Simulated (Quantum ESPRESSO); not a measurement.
CaO, space group Fm-3m: vibrational modes at Γ.

Method: DFT LDA, scalar-relativistic, plane waves, GBRV ultrasoft pseudopotentials (Quantum ESPRESSO 7.5). Run with cutoff 45 Ry, 8×8×8 k-mesh, fixed occupations, response threshold 1.00e-18, field response on, q point (0, 0, 0). The q-mesh is coarse, and the expansion can converge slowly with it.

No LO-TO term. The modes at Γ (shares of kinetic energy by element, %) (negative means imaginary):

```
mode  frequency (cm⁻¹)          symmetry  Ca %  O %
   1             -11.2  T_1u G_15 G_4- I    71   29
   2             -11.2  T_1u G_15 G_4- I    71   29
   3             -11.2  T_1u G_15 G_4- I    71   29
   4             291.9  T_1u G_15 G_4- I    29   71
   5             291.9  T_1u G_15 G_4- I    29   71
   6             291.9  T_1u G_15 G_4- I    29   71
```

Displacements in mode 6 (291.9 cm⁻¹), the largest set to 1:
```
Ca1  0.37 -0.40 -0.17
O2  -0.92  1.00  0.44
```

Q: Read off the main features.

The highest mode in this list at Γ, 291.9 cm⁻¹, is mostly motion of O (71 % of the kinetic energy). 2 atoms give 6 modes, of which three are translations at zero and 3 are optical. In the optical mode the centre of mass rests, so O takes the share M(Ca)/(M(O) + M(Ca)) = 71 % of the kinetic energy.

Wall times in the study that this comes from, which may hold more runs than are used here (LDA, CaO, cutoff 45 Ry), on shared hosts:

| program | run | atoms | k-mesh | supercell | hardware | runs | wall time |
| --- | --- | --- | --- | --- | --- | --- | --- |
| Quantum ESPRESSO's pw.x | SCF | 2 | 6×6×6 | – | 8 MPI ranks of Arm Neoverse V2 | 1 | 1.3 s |
| Quantum ESPRESSO's pw.x | cell relaxation | 2 | 8×8×8 | – | 8 MPI ranks of Arm Neoverse V2 | 1 | 6.1 s |
| Quantum ESPRESSO's pw.x | SCF | 2 | 8×8×8 | – | 8 MPI ranks of Arm Neoverse V2 | 6 | 1.8 to 1.9 s each |
| Quantum ESPRESSO's ph.x | phonons by linear response | 2 | 8×8×8 | – | 8 MPI ranks of Arm Neoverse V2 | 6 | 19 to 20 s each |
| Quantum ESPRESSO's pw.x | SCF | 16 in the unit cell | 3×3×3 | 2×2×2 | 4 MPI ranks of Arm Neoverse V2 | 7 | 43 to 50 s each |

Each time is that of one step. Some steps read the files of earlier runs, which need not all be listed here.

[Logs are printed without paths, hosts, clocks, repeated set-up lines and the standing remarks that a program may print on its own settings, such as how far it seeks lower states.]

[Hosts, paths, dates, database ids (printed as entryN), source tags and the programs' standing remarks are cut or masked in the printed files.]

[A step with changed settings may run another functional than the one named; its input shows which.]

[Pressures of single members of a volume series are the stress at the run's cutoff; with an incomplete basis they can lie off −dE/dV of the same runs, and they are not shown converged.]
